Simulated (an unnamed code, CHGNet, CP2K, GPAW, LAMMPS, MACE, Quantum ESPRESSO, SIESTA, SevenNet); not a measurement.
# Quantum ESPRESSO runs on glassy 47SiO2-6Al2O3-6FeO-28MgO-6CaO-3Na2O-3K2O (mol %) (87 atoms)

Wanted: Quantum ESPRESSO inputs and outputs for glassy 47SiO2-6Al2O3-6FeO-28MgO-6CaO-3Na2O-3K2O (mol %) (87 atoms), checked against a plane-wave reference.

Program: Quantum ESPRESSO 7.5. Level of theory: the method is named at each step. Results are calculated unless marked as measured.

### 1. Set-up

The cell holds 87 atoms: 15 Si, 4 Al, 2 Fe, 9 Mg, 2 Ca, 2 Na, 2 K and 51 O. Its edges and angles: a = 10.375 Å, b = 10.375 Å, c = 10.375 Å, α = 90.0°, β = 90.0°, γ = 90.0°. 87 atoms (15 Si, 4 Al, 2 Fe, 9 Mg, 2 Ca, 2 Na, 2 K, 51 O) placed at random at 2.66 g/cm³, melted at 3000 K for 20 ps at fixed volume with the Buckingham and Coulomb pair potential of Guillot and Sator (Geochim. Cosmochim. Acta 71, 1249 (2007)) with the boron terms of Wang et al. (J. Non-Cryst. Solids 498, 294 (2018)). Quenched from 3000 K to 300 K at 100 K/ps and fixed volume, held 10 ps at zero pressure.

The yardstick, on the same geometry:

- method: Kohn-Sham DFT, PBE, PAW, plane waves (unnamed code); cutoff 420 eV, Γ point, fermi-dirac smearing of 0.05 eV, spin polarised, started with 2 parallel moments, ending at 8.0 μB in the cell; PAW set soft_2
- r.m.s. force component: 1.023 eV/Å
- longest force: 5.94 eV/Å
- pressure: 1.282 GPa
- spacing of highest filled and lowest empty level: 0.3116 eV
- SCF cycles: 49
- time: 53 s on 8 threads of Arm Neoverse V2, shared host
- CPU time: 6.8 min

### 2. PBE, sssp-1.3.0-efficiency, 60/480 Ry

Method: Kohn-Sham DFT, PBE, SSSP efficiency 1.3.0 pseudopotentials, plane waves.

File pw.in:

```
&control
  calculation = 'scf'
  pseudo_dir = './pseudo'
  outdir = './tmp'
  disk_io = 'none'
  tprnfor = .true.
  tstress = .true.
/
&system
  ibrav = 0
  nat = 87
  ntyp = 8
  ecutwfc = 60
  ecutrho = 480
  nosym = .true.
  occupations = 'smearing'
  smearing = 'fd'
  degauss = 0.003675
  nspin = 2
  starting_magnetization(3) = 0.5
/
&electrons
  conv_thr = 4.4e-07
  electron_maxstep = 100
  mixing_beta = 0.2
  mixing_mode = 'local-TF'
  diagonalization = 'david'
/
ATOMIC_SPECIES
Si 28.085 Si.upf
Al 26.982 Al.upf
Fe1 55.845 Fe.upf
Mg 24.305 Mg.upf
Ca 40.078 Ca.upf
Na 22.990 Na.upf
K 39.098 K.upf
O 15.999 O.upf
CELL_PARAMETERS angstrom
10.37482 0.00000 0.00000
0.00000 10.37482 0.00000
0.00000 0.00000 10.37482
ATOMIC_POSITIONS crystal
Si 0.98759 0.84012 0.62640
Si 0.83118 0.90633 0.13607
Si 0.19339 0.65619 0.53304
Si 0.58060 0.18181 0.35978
Si 0.04293 0.99293 0.93341
Si 0.19732 0.35559 0.56569
Si 0.60261 0.15321 0.92321
Si 0.48581 0.37251 0.06690
Si 0.03838 0.25947 0.04157
Si 0.75789 0.75319 0.79045
Si 0.68048 0.20785 0.63348
Si 0.24271 0.80750 0.03688
Si 0.24725 0.41550 0.93215
Si 0.49403 0.45655 0.62733
Si 0.85372 0.17324 0.27137
Al 0.66029 0.67204 0.48853
Al 0.95374 0.34736 0.75925
Al 0.55689 0.89000 0.26160
Al 0.16168 0.59441 0.25585
Fe1 0.54504 0.84880 0.99052
Fe1 0.99749 0.62864 0.82910
Mg 0.29664 0.31221 0.29556
Mg 0.40187 0.61763 0.11891
Mg 0.92502 0.67556 0.34552
Mg 0.31933 0.10523 0.03228
Mg 0.48909 0.49584 0.33821
Mg 0.80918 0.99860 0.80907
Mg 0.33644 0.63600 0.79429
Mg 0.77038 0.94457 0.44906
Mg 0.96584 0.12560 0.59928
Ca 0.93475 0.42571 0.47678
Ca 0.78737 0.55015 0.16217
Na 0.52678 0.86919 0.65668
Na 0.70309 0.45404 0.83016
K 0.23452 0.00351 0.35840
K 0.32701 0.99746 0.69282
O 0.10856 0.11881 0.01339
O 0.70035 0.70818 0.65286
O 0.52620 0.04509 0.30515
O 0.80790 0.00089 0.61605
O 0.67192 0.88560 0.13137
O 0.38080 0.46935 0.99557
O 0.20185 0.25796 0.44418
O 0.19332 0.68608 0.12319
O 0.15060 0.37158 0.05305
O 0.91629 0.19572 0.41643
O 0.74094 0.10739 0.96960
O 0.57451 0.30569 0.96029
O 0.18494 0.53238 0.85068
O 0.07859 0.95397 0.57440
O 0.14452 0.86763 0.92529
O 0.82663 0.25502 0.67229
O 0.70792 0.23008 0.27575
O 0.39824 0.26001 0.13538
O 0.49692 0.53777 0.76805
O 0.08862 0.70687 0.63409
[... 27 atom lines left out ...]
O 0.90276 0.80935 0.75345
O 0.53954 0.55893 0.51327
O 0.30811 0.51250 0.26485
O 0.56729 0.47122 0.15863
K_POINTS gamma
```

On the command line:

```sh
OMP_NUM_THREADS=1 mpirun -np 4 pw.x -in pw.in > output.txt
```

Numbers of over 12 decimals in the logs are rounded to 6 here.

The log of the run:

```text
Program PWSCF
     gamma-point specific algorithms are used
     one sub-group per band group will be used
     scalapack distributed-memory algorithm (size of sub-group:  2*  2 procs)
     Parallelization info
     sticks:   dense  smooth     PW     G-vecs:    dense   smooth      PW
     Min        3671    1835    458               334535   118247   14770
     Max        3674    1840    462               334538   118250   14774
     Sum       14689    7353   1837              1338145   472993   59085
     bravais-lattice index     =            0
     lattice parameter (alat)  =      19.6056  a.u.
     unit-cell volume          =    7535.9553 (a.u.)^3
     number of atoms/cell      =           87
     number of atomic types    =            8
     number of electrons       =       484.00
     number of Kohn-Sham states=          290
     kinetic-energy cutoff     =      60.0000  Ry
     charge density cutoff     =     480.0000  Ry
     scf convergence threshold =      4.4E-07
     mixing beta               =       0.2000
     number of iterations used =            8  local-TF  mixing
     Exchange-correlation= SLA  PW   PBX  PBC
                           (   1   4   3   4   0   0   0)
     crystal axes: (cart. coord. in units of alat)
               a(1) = (   1.000000   0.000000   0.000000 )
               a(2) = (   0.000000   1.000000   0.000000 )
               a(3) = (   0.000000   0.000000   1.000000 )
     reciprocal axes: (cart. coord. in units 2 pi/alat)
               b(1) = (  1.000000  0.000000  0.000000 )
               b(2) = (  0.000000  1.000000  0.000000 )
               b(3) = (  0.000000  0.000000  1.000000 )
     PseudoPot. # 1 for Si:
     Pseudo is Ultrasoft + core correction, Zval =  4.0
     PseudoPot. # 2 for Al:
     Pseudo is Projector augmented-wave + core cor, Zval =  3.0
     PseudoPot. # 3 for Fe:
     Pseudo is Projector augmented-wave + core cor, Zval = 16.0
     PseudoPot. # 4 for Mg:
     Pseudo is Projector augmented-wave + core cor, Zval =  2.0
     PseudoPot. # 5 for Ca:
     Pseudo is Ultrasoft + core correction, Zval = 10.0
     PseudoPot. # 6 for Na:
     Pseudo is Ultrasoft, Zval =  9.0
     PseudoPot. # 7 for K :
     Pseudo is Projector augmented-wave + core cor, Zval =  9.0
     PseudoPot. # 8 for O :
     Pseudo is Projector augmented-wave + core cor, Zval =  6.0
     atomic species   valence    mass     pseudopotential
     Si                4.00    28.08500     Si( 1.00)
     Al                3.00    26.98200     Al( 1.00)
     Fe1              16.00    55.84500     Fe( 1.00)
     Mg                2.00    24.30500     Mg( 1.00)
     Ca               10.00    40.07800     Ca( 1.00)
     Na                9.00    22.99000     Na( 1.00)
     K                 9.00    39.09800     K ( 1.00)
     O                 6.00    15.99900     O ( 1.00)
     Starting magnetic structure
     atomic species   magnetization
     Si              0.000
     Al              0.000
     Fe1             0.500
     Mg              0.000
     Ca              0.000
     Na              0.000
     K               0.000
     O               0.000
     No symmetry found
   Cartesian axes
     number of k points=     1  Fermi-Dirac smearing, width (Ry)=  0.0037
                       cart. coord. in units 2pi/alat
        k(    1) = (   0.0000000   0.0000000   0.0000000), wk =   1.0000000
     Dense  grid:   669073 G-vectors     FFT dimensions: ( 144, 144, 144)
     Smooth grid:   236497 G-vectors     FFT dimensions: ( 100, 100, 100)
     Check: negative core charge=   -0.000006
     Generating pointlists ...
     new r_m :   0.0626 (alat units)  1.2264 (a.u.) for type    1
     new r_m :   0.0664 (alat units)  1.3021 (a.u.) for type    2
     new r_m :   0.0789 (alat units)  1.5471 (a.u.) for type    3
[...]
new r_m :   0.0991 (alat units)  1.9421 (a.u.) for type    7
     new r_m :   0.0626 (alat units)  1.2264 (a.u.) for type    8
     Initial potential from superposition of free atoms
     starting charge     483.9120, renormalised to     484.0000
     Starting wfcs are  388 randomized atomic wfcs
     Self-consistent Calculation
     iteration #  1     ecut=    60.00 Ry     beta= 0.20
     total energy              =   -3992.98907048 Ry
     estimated scf accuracy    <      25.06361713 Ry
     total magnetization       =    10.00 Bohr mag/cell
     absolute magnetization    =    10.27 Bohr mag/cell
     iteration #  2     ecut=    60.00 Ry     beta= 0.20
     negative rho (up, down):  0.000E+00 3.272E-04
     total energy              =   -3987.25390111 Ry
     estimated scf accuracy    <      14.78358651 Ry
     total magnetization       =    10.00 Bohr mag/cell
     absolute magnetization    =    10.19 Bohr mag/cell
     iteration #  3     ecut=    60.00 Ry     beta= 0.20
     negative rho (up, down):  0.000E+00 2.493E-04
     total energy              =   -3990.46974590 Ry
     estimated scf accuracy    <       2.39850077 Ry
     total magnetization       =     8.00 Bohr mag/cell
     absolute magnetization    =     8.05 Bohr mag/cell
[...]
negative rho (up, down):  0.000E+00 2.165E-04
[...]
total energy              =   -3990.24298487 Ry
[...]
iteration # 87     ecut=    60.00 Ry     beta= 0.20
[...]
total energy              =   -3990.24301419 Ry
     estimated scf accuracy    <       0.00000062 Ry
     total magnetization       =     8.00 Bohr mag/cell
     absolute magnetization    =     8.09 Bohr mag/cell
     iteration # 88     ecut=    60.00 Ry     beta= 0.20
[...]
Magnetic moment per site  (integrated on atomic sphere of radius R)
     atom   1 (R=0.063)  charge=  0.4740  magn=  0.0000
     atom   2 (R=0.063)  charge=  0.4639  magn=  0.0012
     atom   3 (R=0.063)  charge=  0.5027  magn=  0.0003
[...]
atom  86 (R=0.063)  charge=  4.3660  magn=  0.0005
     atom  87 (R=0.063)  charge=  4.3744  magn=  0.0006
     End of self-consistent calculation
 ------ SPIN UP ------------
          k = 0.0000 0.0000 0.0000 ( 29543 PWs)   bands (ev):
   -83.3646 -83.3284 -50.1730 -50.1110 -49.4877 -49.4079 -48.6168 -48.5464
   -47.4798 -45.3283 -35.6047 -34.5471 -26.2348 -24.4395 -19.4891 -19.3848
   -19.3268 -17.3018 -17.2746 -17.2275 -16.7033 -16.6221 -16.5508 -16.1644
[...]
12.2841  12.3895
 ------ SPIN DOWN ----------
          k = 0.0000 0.0000 0.0000 ( 29543 PWs)   bands (ev):
[...]
11.2303  11.3356  11.3818  11.4361  11.4727  11.5243  11.7138  11.7305
    11.7564  11.9170  11.9475  12.0500  12.0551  12.1683  12.2323  12.3072
    12.3274  12.4375
     the Fermi energy is     6.5340 ev
!    total energy              =   -3990.24305268 Ry
     estimated scf accuracy    <       0.00000044 Ry
     smearing contrib. (-TS)   =      -0.00176806 Ry
     internal energy E=F+TS    =   -3990.24128461 Ry
     The total energy is F=E-TS. E is the sum of the following terms:
     one-electron contribution =   -1632.85725781 Ry
     hartree contribution      =    1076.67207107 Ry
     xc contribution           =    -651.18115240 Ry
     ewald contribution        =   -1614.76241513 Ry
     one-center paw contrib.   =   -1168.11253035 Ry
     total magnetization       =     8.00 Bohr mag/cell
     absolute magnetization    =     8.09 Bohr mag/cell
     convergence has been achieved in  88 iterations
     negative rho (up, down):  0.000E+00 7.501E-05
     Forces acting on atoms (cartesian axes, Ry/au):
     atom    1 type  1   force =    -0.00535745   -0.03689536   -0.22859421
     atom    2 type  1   force =    -0.01204070   -0.04936797    0.03455343
     atom    3 type  1   force =     0.06087093   -0.01118983    0.02473536
[...]
atom   86 type  8   force =     0.06051026   -0.05971900    0.01576072
     atom   87 type  8   force =     0.00288108    0.02801752   -0.00146200
     Total force =     0.650587     Total SCF correction =     0.000607
     Computing stress (Cartesian axis) and pressure
     negative rho (up, down):  0.000E+00 7.501E-05
          total   stress  (Ry/bohr**3)                   (kbar)     P=       13.72
   0.00013369  -0.00007110  -0.00002891           19.67      -10.46       -4.25
  -0.00007110   0.00002796   0.00002559          -10.46        4.11        3.76
  -0.00002891   0.00002559   0.00011812           -4.25        3.76       17.38
     Message from routine punch:
     Nothing written, as per user request (disk_io='none')
```

Banners, paths, timers and routine set-up lines are dropped from the logs unmarked, and long logs keep their key lines alone; longer cuts are marked.

Numbers from this run, and their distance from the reference:

- r.m.s. force component: 1.035 eV/Å
- r.m.s. difference of force components: 31.43 meV/Å
- longest difference of force vectors: 105.6 meV/Å
- force difference over r.m.s. force: 3.073 %
- slope of forces against the reference's: 1.012
- correlation of force components: 0.9996
- pressure: 1.372 GPa
- pressure difference: 0.0901 GPa

Length of the force difference by element (eV/Å):

| element | atoms | mean | most |
| --- | --- | --- | --- |
| Al | 4 | 0.048 | 0.085 |
| Ca | 2 | 0.0056 | 0.0057 |
| Fe | 2 | 0.036 | 0.043 |
| K | 2 | 0.0089 | 0.013 |
| Mg | 9 | 0.024 | 0.055 |
| Na | 2 | 0.015 | 0.021 |
| O | 51 | 0.060 | 0.11 |
| Si | 15 | 0.035 | 0.052 |

The surroundings of Si1, which bears the longest force, nearest first, numbered as they follow in the input and with coordinates relative to it.

| atom | x | y | z | distance (Å) | moment (μB) | Fx | Fy | Fz (eV/Å) |
| --- | --- | --- | --- | --- | --- | --- | --- | --- |
| Si1 | 0.00 | 0.00 | 0.00 | 0.00 | 0.00 | -0.14 | -0.95 | -5.88 |
| O50 | 0.94 | 1.18 | -0.54 | 1.61 | 0.00 | 0.96 | 1.61 | 1.07 |
| O84 | -0.88 | -0.32 | 1.32 | 1.62 | 0.03 | 0.60 | 0.36 | 2.39 |
| O59 | -0.89 | -0.41 | -1.38 | 1.69 | 0.00 | 0.09 | -0.41 | -0.15 |
| O56 | 1.05 | -1.38 | 0.08 | 1.74 | 0.02 | -2.01 | 1.49 | 2.22 |
| O40 | -1.86 | 1.67 | -0.11 | 2.50 | 0.01 | 0.22 | 1.13 | 1.47 |
| O75 | -0.03 | 2.32 | 1.87 | 2.98 | 0.00 | 1.32 | -0.89 | 0.26 |
| Mg30 | -0.23 | 2.96 | -0.28 | 2.98 | 0.00 | 0.02 | -1.36 | -0.28 |
| Si3 | 2.14 | -1.91 | -0.97 | 3.02 | 0.00 | 1.57 | -0.29 | 0.64 |
| Fe21 | 0.10 | -2.19 | 2.10 | 3.04 | 3.24 | -0.30 | -1.28 | -0.91 |
| Si10 | -2.38 | -0.90 | 1.70 | 3.06 | 0.00 | -1.09 | -3.13 | -0.22 |
| Mg29 | -2.25 | 1.08 | -1.84 | 3.10 | 0.00 | 1.42 | -0.15 | 0.53 |
| Mg27 | -1.85 | 1.64 | 1.90 | 3.12 | 0.00 | -1.06 | 1.55 | 0.24 |

Forces lie 3.1 % from the reference's; the SCF took 88 steps.

### 3. What came out

- force difference from the reference: QE PBE, sssp-1.3.0-efficiency, 60/480 Ry, 3.1 %

**Reading.** PBE on plane waves or a grid with other potentials, cutoffs or grids differs from the reference by 3.1 % (QE PBE, sssp-1.3.0-efficiency, 60/480 Ry) of the r.m.s. force; this holds the reference's own error, so differences of a few per cent don't tell which side is nearer the exact PBE result (QE's 60 Ry are 816 eV, against the reference's 420 eV). QE PBE, sssp-1.3.0-efficiency, 60/480 Ry needed 88 SCF steps. The potentials hold different valence shells: 556 electrons in the reference, 484 in Quantum ESPRESSO with SSSP; this bears on differences. In the spin-polarised runs the search for a state of lower energy was switched off. The quench rate of 100 K/ps is many orders above laboratory rates, so the cell is likely richer in defects and strain than a real sample. The network of bonds at the start is that of the classical potential that made the cell, and needn't be the one that DFT or experiment would give. The run was spin polarised, started with 2 parallel moments, ending at 8.0 μB in the cell; that starting order needn't be the real material's, and it bears on forces, charges and levels. With open d shells in the cell, the level spacing can be one between d levels of these ions, not the gap of the host. Without a Hubbard term or exact exchange, open shells on Fe are likely too delocalised. The electronic-structure runs sample only Γ, in a cell whose shortest periodic width is 10 Å.

[Also dropped from logs without a mark: logging warnings of Python, and SIESTA's first energy breakdown and zero terms.]

[Logs are printed without paths, hosts, clocks, repeated set-up lines and the standing remarks that a program may print on its own settings, such as how far it seeks lower states.]

[Hosts, paths, dates, database ids (printed as entryN), source tags and the programs' standing remarks are cut or masked in the printed files.]
